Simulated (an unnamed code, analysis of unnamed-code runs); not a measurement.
# SrMgF4 (Cmc2_1): the host for defect calculations, part 2 of 4

Before any defect goes in: SrMgF4 (Cmc2_1) at rest, and how it screens a charge.

unnamed code; plane-wave PAW DFT, PBEsol; relaxation of the host's cell and atoms (the session's first sound run).

So far: The starting structure; Host cell relaxation. The relaxed cell has a, b, c = 3.930, 14.482, 5.605 Å (conventional setting).

### 3. Dielectric tensors of the host

The response to a uniform electric field gives the electronic dielectric tensor.

This step: plane-wave PAW DFPT, PBEsol; dielectric tensors, Born charges and zone-centre modes of the host (unnamed code).

eps/input.yaml reads:

```yaml
crystal:
  lattice:
    - [1.9647705291, -7.240989046, 0.0]
    - [1.9647705291, 7.240989046, 0.0]
    - [0.0, 0.0, 5.6054436945]
  atoms:
    - { symbol: Sr, position: [0.3402192007, 0.6597807993, 0.0392822585] }
    - { symbol: Sr, position: [0.6597807993, 0.3402192007, 0.5392822585] }
    - { symbol: Mg, position: [0.9160135765, 0.0839864235, 0.5949253088] }
    - { symbol: Mg, position: [0.0839864235, 0.9160135765, 0.0949253088] }
    - { symbol: F, position: [0.838616425, 0.161383575, 0.308168208] }
    - { symbol: F, position: [0.161383575, 0.838616425, 0.808168208] }
    - { symbol: F, position: [0.0352468998, 0.9647531002, 0.4336431192] }
    - { symbol: F, position: [0.9647531002, 0.0352468998, 0.9336431192] }
    - { symbol: F, position: [0.797865472, 0.202134528, 0.7872277822] }
    - { symbol: F, position: [0.202134528, 0.797865472, 0.2872277822] }
    - { symbol: F, position: [0.4141717477, 0.5858282523, 0.6197343232] }
    - { symbol: F, position: [0.5858282523, 0.4141717477, 0.1197343232] }
basis:
  ecutwfc: 420
hamiltonian:
  xc: pbesol
kpoints:
  mp_grid: { grid: [6, 6, 5] }
scf:
  occupations: { method: fixed }
  max_iter: 100
phonons:
  method: dfpt
  dielectric: true
  rigid_motions: translations
```

Run with:

```
> dft run input.yaml --threads 4 --pin off --max-ram 7536MiB --backend cpu --events-out ev --progress --plain --runs-dir out
```

Numbers of over 12 decimals in the logs are rounded to 6 here.

The program printed:

```text
[...]
Crystal: 12 atoms, lattice volume = 159.496 Å³
Basis set: ecut = 420 eV, 3149 PW (Γ), exchange–correlation on 108×108×80 points (8 copies of the dense FFT grid, shifted against one another)
Bands: 60, of which v1, the nominal top of the filled ones, is band 48 counted from 1 (47 counted from 0)
Symmetry: 4 space group operations
k-points: 92 of 180 (irreducible under 1 space group operation, time reversal used)
[...]
SCF iter   1: F=—  HF=-17234.401424 eV  |F-HF|=—  |Δ(HF+E_count)|=         —  Δρ=1.40e-2  dr2=1.91e-1  ethr=1.77e-3  ⟨swp⟩=6.2  Hψ=21221  notcnv=0  defer=911
[...]
SCF iter  11: F=-17234.350576 eV  HF=-17234.350576 eV  |F-HF|=0.00e0  |Δ(HF+E_count)|=  6.91e-11  Δρ=5.18e-8  dr2=3.66e-12  ethr=1.00e-12  ⟨swp⟩=17.7  Hψ=43628  notcnv=0
SCF 1 converged in 11 iterations: F = -17234.350576 eV  dr2 = 3.66e-12
[...]
NSCF: frozen V_eff on 6 k-points
DFPT response loops at Γ: preconditioner auto → none (the input reference at scf.mixing.eps_inf says where Resta's filter doesn't serve); β = 0.50; Broyden in place of MSR1
SCF converged after 11 iterations
Free energy (F): -17234.350576 eV
[...]
Internal energy: -17234.350576 eV  (E = F + TS)
E sigma→0 (E₀):  -17234.350576 eV
Fermi energy:    2.977162 eV
[...]
--- Band table (eV; the first three rows and the last of 92) ---
[...]
[... further k-points left out ...]
--- Phonons (Γ-DFPT): 18 representative perturbations + reference, on 92 of 180 k-points (Σ response iterations 71) ---
  k mesh reduced under 1 symmetry operation, with k and −k counted as one. Each operation leaves every solved perturbation unchanged. A smaller set is not considered because the run solves the response to a homogeneous field
  ASR residual: 7.889e-5 → 0.000e0 eV/Å²; symmetrization residual: 8.969e-6 eV/Å²
  ASR residual per site (eV/Å²): 7.89e-5 7.89e-5 3.87e-5 3.87e-5 1.82e-5 1.82e-5 7.80e-6 7.80e-6 3.06e-5 3.06e-5 1.23e-5 1.23e-5
  Γ frequencies (cm⁻¹): 0.00 0.00 0.00 59.61 88.11 97.55 118.38 122.98 126.73 166.36 172.68 176.68 184.81 188.94 196.16 216.25 217.83 218.57 225.72 254.70 272.25 279.33 288.33 290.09 307.27 308.58 332.06 338.99 362.19 394.44 433.09 456.88 479.26 499.60 504.40 [...]
  ε∞ (high-frequency dielectric tensor):
        2.239302     0.000000     0.000000
        0.000000     2.158277     0.000000
        0.000000     0.000000     2.214654
  ε⁰ (static dielectric tensor: ions relaxed, cell fixed):
        7.568362     0.000000    -0.000000
        0.000000    17.428132     0.000000
       -0.000000     0.000000     8.172143
  ε⁰ − ε∞ (ionic part):
        5.329060     0.000000    -0.000000
        0.000000    15.269855     0.000000
       -0.000000     0.000000     5.957488
  softest optical mode at Γ: 59.61 cm⁻¹; the repairs (sum rule, projections) moved no ω² at Γ by more than (2.27 cm⁻¹)²
  Born effective charges Z* (e; rows j = field, columns β = displacement):
    site 0:
         2.65044    0.00000    0.00000
         0.00000    2.23828    0.15890
        -0.00000    0.14200    2.46726
    site 1:
         2.65044   -0.00000    0.00000
        -0.00000    2.23828   -0.15890
        -0.00000   -0.14200    2.46726
    site 2:
         1.94240    0.00000   -0.00000
         0.00000    1.97703    0.05288
         0.00000   -0.00183    2.01310
    site 3:
         1.94240   -0.00000    0.00000
         0.00000    1.97703   -0.05288
         0.00000    0.00183    2.01310
    site 4:
        -1.19064    0.00000    0.00000
         0.00000   -0.96220    0.04316
        -0.00000    0.04980   -1.23968
    site 5:
        -1.19064   -0.00000    0.00000
         0.00000   -0.96220   -0.04316
        -0.00000   -0.04980   -1.23968
    site 6:
        -0.96961    0.00000    0.00000
         0.00000   -1.21070   -0.12330
        -0.00000   -0.12406   -1.04565
    site 7:
        -0.96961    0.00000    0.00000
        -0.00000   -1.21070    0.12330
        -0.00000    0.12406   -1.04565
    site 8:
        -1.15205    0.00000    0.00000
         0.00000   -1.16429    0.14538
        -0.00000    0.18476   -1.13358
    site 9:
        -1.15205   -0.00000    0.00000
         0.00000   -1.16429   -0.14538
        -0.00000   -0.18476   -1.13358
    site 10:
        -1.28055    0.00000    0.00000
[...]
site 11:
[...]
Z* charge neutrality: 6.008e-5 e pre-enforcement
  k-mesh period / interband length: 23.6 Å / 0.89 Å = 26.62 at k = (0.0000, 0.0000, 0.0000), direct gap 6.840 eV — 14 or more, which is no proof of convergence
  optical modes at Γ without the LO–TO term, one row a degenerate level:
      ω (cm⁻¹)  modes    IR ((D/Å)²/amu)
[...]
optical modes at Γ + LO–TO along q̂ = [1.0000, 0.0000, 0.0000]:
      ω (cm⁻¹)  modes    IR ((D/Å)²/amu)
[...]
optical modes at Γ + LO–TO along q̂ = [0.0000, 1.0000, 0.0000]:
      ω (cm⁻¹)  modes    IR ((D/Å)²/amu)
[...]
optical modes at Γ + LO–TO along q̂ = [0.0000, 0.0000, 1.0000]:
      ω (cm⁻¹)  modes    IR ((D/Å)²/amu)
[...]
307.27      1             1.1190
        308.85      1             0.0071
        337.80      1             0.0110
        362.19      1             5.2532
        387.35      1             3.4961
        394.44      1             2.5543
        433.09      1             0.1364
        473.38      1             0.3541
        499.60      1             4.7617
        504.40      1             0.0000
        506.23      1             7.8758
        541.72      1            17.9390
```

Run time: 12 min. Hardware: 4 threads of AMD EPYC 7R32 (Zen 2), shared host; peak memory 3.4 GiB.

Electronic dielectric tensor:

```
2.24 0.00 0.00
0.00 2.16 0.00
0.00 0.00 2.21
```

Static dielectric tensor:

```
 7.57  0.00  0.00
 0.00 17.43  0.00
 0.00  0.00  8.17
```

The principal values of the electronic dielectric tensor are 2.16, 2.21 and 2.24. The principal values of the static dielectric tensor are 7.57, 8.17 and 17.43.

### 4. Primitive cell on a dense mesh

A dense mesh gives the host's converged energy, against which the supercell's sampling is tested.

This step: plane-wave PAW DFT, PBEsol; single point of the host's primitive cell on a dense mesh (unnamed code).

dense/input.yaml, as its differences from eps/input.yaml of step 3:

```diff
@@ -20,2 +20,3 @@
   ecutwfc: 420
+  xc_grid: 2
 hamiltonian:
@@ -23,9 +24,5 @@
 kpoints:
-  mp_grid: { grid: [6, 6, 5] }
+  mp_grid: { grid: [7, 7, 5] }
 scf:
-  occupations: { method: fixed }
-  max_iter: 100
-phonons:
-  method: dfpt
-  dielectric: true
-  rigid_motions: translations
+  occupations: { method: fermi_dirac, width: 0.01 }
+  max_iter: 80
```

The program printed:

```text
[...]
Crystal: 12 atoms, lattice volume = 159.496 Å³
Basis set: ecut = 420 eV, 3149 PW (Γ), exchange–correlation on 108×108×80 points (8 copies of the dense FFT grid, shifted against one another)
Bands: 60, of which v1, the nominal top of the filled ones, is band 48 counted from 1 (47 counted from 0)
Symmetry: 4 space group operations
[...]
k-points: 48 of 245 (time reversal used)
[...]
SCF iter   1: F=—  HF=-17234.398059 eV  |F-HF|=—  |Δ(HF+E_count)|=         —  Δρ=1.32e-2  dr2=1.64e-1  ethr=1.77e-3  ⟨swp⟩=8.1  Hψ=13884  notcnv=0  defer=31
[...]
SCF iter   7: F=-17234.350598 eV  HF=-17234.350598 eV  |F-HF|=6.44e-8  |Δ(HF+E_count)|=   5.21e-7  Δρ=1.04e-5  dr2=1.25e-7  ethr=1.66e-10  ⟨swp⟩=3.0  Hψ=7152  notcnv=0
SCF 1 converged in 7 iterations: F = -17234.350598 eV  dr2 = 1.25e-7
[...]
SCF converged after 7 iterations
Free energy (F): -17234.350598 eV
[...]
Internal energy: -17234.350598 eV  (E = F + TS)
E sigma→0 (E₀):  -17234.350598 eV
Fermi energy:    6.386637 eV
[...]
```

Run time: 6.7 s. Hardware: 4 threads; peak memory 0.83 GiB.

### 5. Self-consistent run

This step: plane-wave PAW DFT, PBEsol; single point of the defect-free supercell, a test of its k-points (unnamed code).

System of this step: SrMgF4 (Cmc2_1). The cell holds 72 atoms: 12 Sr, 12 Mg and 48 F. Its edges and angles: a = 11.789 Å, b = 11.211 Å, c = 7.503 Å, α = 90.0°, β = 105.2°, γ = 90.0°.

pristine.sampling/input.yaml reads:

```yaml
crystal:
  lattice:
    - [11.7886231744, 0.0, 0.0]
    - [0.0, 0.0, -11.2108873891]
    - [-1.9647705291, 7.240989046, 0.0]
  atoms:
    - { symbol: Sr, position: [0.2199269331, 0.4803588708, 0.3195615986] }
    - { symbol: Sr, position: [0.1134064002, 0.2303588708, 0.6804384014] }
    - { symbol: Mg, position: [0.0279954745, 0.2025373456, 0.1679728471] }
    - { symbol: Mg, position: [0.3053378588, 0.4525373456, 0.8320271529] }
    - { symbol: F, position: [0.053794525, 0.345915896, 0.32276715] }
    - { symbol: F, position: [0.2795388083, 0.095915896, 0.67723285] }
    - { symbol: F, position: [0.3215843667, 0.2831784404, 0.9295062003] }
    - { symbol: F, position: [0.0117489666, 0.0331784404, 0.0704937997] }
    - { symbol: F, position: [0.067378176, 0.1063861089, 0.4042690559] }
    - { symbol: F, position: [0.2659551573, 0.3563861089, 0.5957309441] }
    - { symbol: F, position: [0.1952760841, 0.1901328384, 0.1716565046] }
    - { symbol: F, position: [0.1380572492, 0.4401328384, 0.8283434954] }
    - { symbol: Sr, position: [0.2199269331, 0.9803588708, 0.3195615986] }
    - { symbol: Sr, position: [0.1134064002, 0.7303588707, 0.6804384014] }
    - { symbol: Mg, position: [0.0279954745, 0.7025373456, 0.1679728471] }
    - { symbol: Mg, position: [0.3053378588, 0.9525373456, 0.8320271529] }
    - { symbol: F, position: [0.053794525, 0.845915896, 0.32276715] }
    - { symbol: F, position: [0.2795388083, 0.595915896, 0.67723285] }
    - { symbol: F, position: [0.3215843667, 0.7831784404, 0.9295062003] }
    - { symbol: F, position: [0.0117489666, 0.5331784404, 0.0704937997] }
    - { symbol: F, position: [0.067378176, 0.6063861089, 0.4042690559] }
    - { symbol: F, position: [0.2659551573, 0.8563861089, 0.5957309441] }
    - { symbol: F, position: [0.1952760841, 0.6901328384, 0.1716565046] }
    - { symbol: F, position: [0.1380572492, 0.9401328384, 0.8283434954] }
    - { symbol: Sr, position: [0.5532602664, 0.4803588708, 0.3195615986] }
    - { symbol: Sr, position: [0.4467397336, 0.2303588708, 0.6804384014] }
    - { symbol: Mg, position: [0.3613288078, 0.2025373456, 0.1679728471] }
    - { symbol: Mg, position: [0.6386711922, 0.4525373456, 0.8320271529] }
    - { symbol: F, position: [0.3871278583, 0.345915896, 0.32276715] }
    - { symbol: F, position: [0.6128721417, 0.095915896, 0.67723285] }
    - { symbol: F, position: [0.6549177001, 0.2831784404, 0.9295062003] }
    - { symbol: F, position: [0.3450822999, 0.0331784404, 0.0704937997] }
    - { symbol: F, position: [0.4007115093, 0.1063861089, 0.4042690559] }
    - { symbol: F, position: [0.5992884907, 0.3563861089, 0.5957309441] }
    - { symbol: F, position: [0.5286094174, 0.1901328384, 0.1716565046] }
    - { symbol: F, position: [0.4713905826, 0.4401328384, 0.8283434954] }
    - { symbol: Sr, position: [0.5532602664, 0.9803588708, 0.3195615986] }
    - { symbol: Sr, position: [0.4467397336, 0.7303588707, 0.6804384014] }
    - { symbol: Mg, position: [0.3613288078, 0.7025373456, 0.1679728471] }
    - { symbol: Mg, position: [0.6386711922, 0.9525373456, 0.8320271529] }
    - { symbol: F, position: [0.3871278583, 0.845915896, 0.32276715] }
    - { symbol: F, position: [0.6128721417, 0.595915896, 0.67723285] }
    - { symbol: F, position: [0.6549177001, 0.7831784404, 0.9295062003] }
    - { symbol: F, position: [0.3450822999, 0.5331784404, 0.0704937997] }
    - { symbol: F, position: [0.4007115093, 0.6063861089, 0.4042690559] }
    - { symbol: F, position: [0.5992884907, 0.8563861089, 0.5957309441] }
    - { symbol: F, position: [0.5286094174, 0.6901328384, 0.1716565046] }
    - { symbol: F, position: [0.4713905826, 0.9401328384, 0.8283434954] }
    - { symbol: Sr, position: [0.8865935998, 0.4803588708, 0.3195615986] }
    - { symbol: Sr, position: [0.7800730669, 0.2303588708, 0.6804384014] }
    - { symbol: Mg, position: [0.6946621412, 0.2025373456, 0.1679728471] }
    - { symbol: Mg, position: [0.9720045255, 0.4525373456, 0.8320271529] }
    - { symbol: F, position: [0.7204611917, 0.345915896, 0.32276715] }
    - { symbol: F, position: [0.946205475, 0.095915896, 0.67723285] }
    - { symbol: F, position: [0.9882510334, 0.2831784404, 0.9295062003] }
    - { symbol: F, position: [0.6784156333, 0.0331784404, 0.0704937997] }
    - { symbol: F, position: [0.7340448427, 0.1063861089, 0.4042690559] }
    - { symbol: F, position: [0.932621824, 0.3563861089, 0.5957309441] }
    - { symbol: F, position: [0.8619427508, 0.1901328384, 0.1716565046] }
    - { symbol: F, position: [0.8047239159, 0.4401328384, 0.8283434954] }
    - { symbol: Sr, position: [0.8865935998, 0.9803588708, 0.3195615986] }
    - { symbol: Sr, position: [0.7800730669, 0.7303588707, 0.6804384014] }
    - { symbol: Mg, position: [0.6946621412, 0.7025373456, 0.1679728471] }
    - { symbol: Mg, position: [0.9720045255, 0.9525373456, 0.8320271529] }
    - { symbol: F, position: [0.7204611917, 0.845915896, 0.32276715] }
    - { symbol: F, position: [0.946205475, 0.595915896, 0.67723285] }
    - { symbol: F, position: [0.9882510334, 0.7831784404, 0.9295062003] }
    - { symbol: F, position: [0.6784156333, 0.5331784404, 0.0704937997] }
    - { symbol: F, position: [0.7340448427, 0.6063861089, 0.4042690559] }
    - { symbol: F, position: [0.932621824, 0.8563861089, 0.5957309441] }
    - { symbol: F, position: [0.8619427508, 0.6901328384, 0.1716565046] }
    - { symbol: F, position: [0.8047239159, 0.9401328384, 0.8283434954] }
basis:
  ecutwfc: 420
  xc_grid: 2
hamiltonian:
  xc: pbesol
kpoints:
  mp_grid: { grid: [1, 1, 1] }
scf:
  occupations: { method: fermi_dirac, width: 0.01 }
  max_iter: 80
```

The program printed:

```text
[...]
Crystal: 72 atoms, lattice volume = 956.976 Å³
Basis set: ecut = 420 eV, 18745 PW (Γ), exchange–correlation on 160×150×108 points (8 copies of the dense FFT grid, shifted against one another)
Bands: 360, of which v1, the nominal top of the filled ones, is band 288 counted from 1 (287 counted from 0)
Symmetry: 12 space group operations
[...]
k-points: 1
[...]
SCF iter   1: F=—  HF=-103406.310800 eV  |F-HF|=—  |Δ(HF+E_count)|=         —  Δρ=1.37e-2  dr2=1.09e0  ethr=1.77e-3  ⟨swp⟩=7.0  Hψ=1681  notcnv=0  defer=38
[...]
SCF iter   7: F=-103406.004922 eV  HF=-103406.004922 eV  |F-HF|=2.28e-8  |Δ(HF+E_count)|=   3.17e-6  Δρ=5.79e-6  dr2=2.47e-7  ethr=1.66e-10  ⟨swp⟩=3.0  Hψ=824  notcnv=0
SCF 1 converged in 7 iterations: F = -103406.004922 eV  dr2 = 2.47e-7
[...]
SCF converged after 7 iterations
Free energy (F): -103406.004922 eV
[...]
Internal energy: -103406.004922 eV  (E = F + TS)
E sigma→0 (E₀):  -103406.004922 eV
Fermi energy:    6.360442 eV
[...]
```

It took 5.3 s on 4 threads; peak memory 1.3 GiB; 19 s of CPU time.

This step gave:

```
energy over dense mesh : 0.001370 eV/atom
```

(Continued in part 3 of 4.)

[Logs are printed without paths, hosts, clocks, repeated set-up lines and the standing remarks that a program may print on its own settings, such as how far it seeks lower states.]

[Hosts, paths, dates, database ids (printed as entryN), source tags and the programs' standing remarks are cut or masked in the printed files.]

[Runs of the host that timed out are not shown.]

[For some hosts the program warned that the k-mesh of the response run may be too coarse for force constants and the static dielectric constant; such warnings are not always shown.]
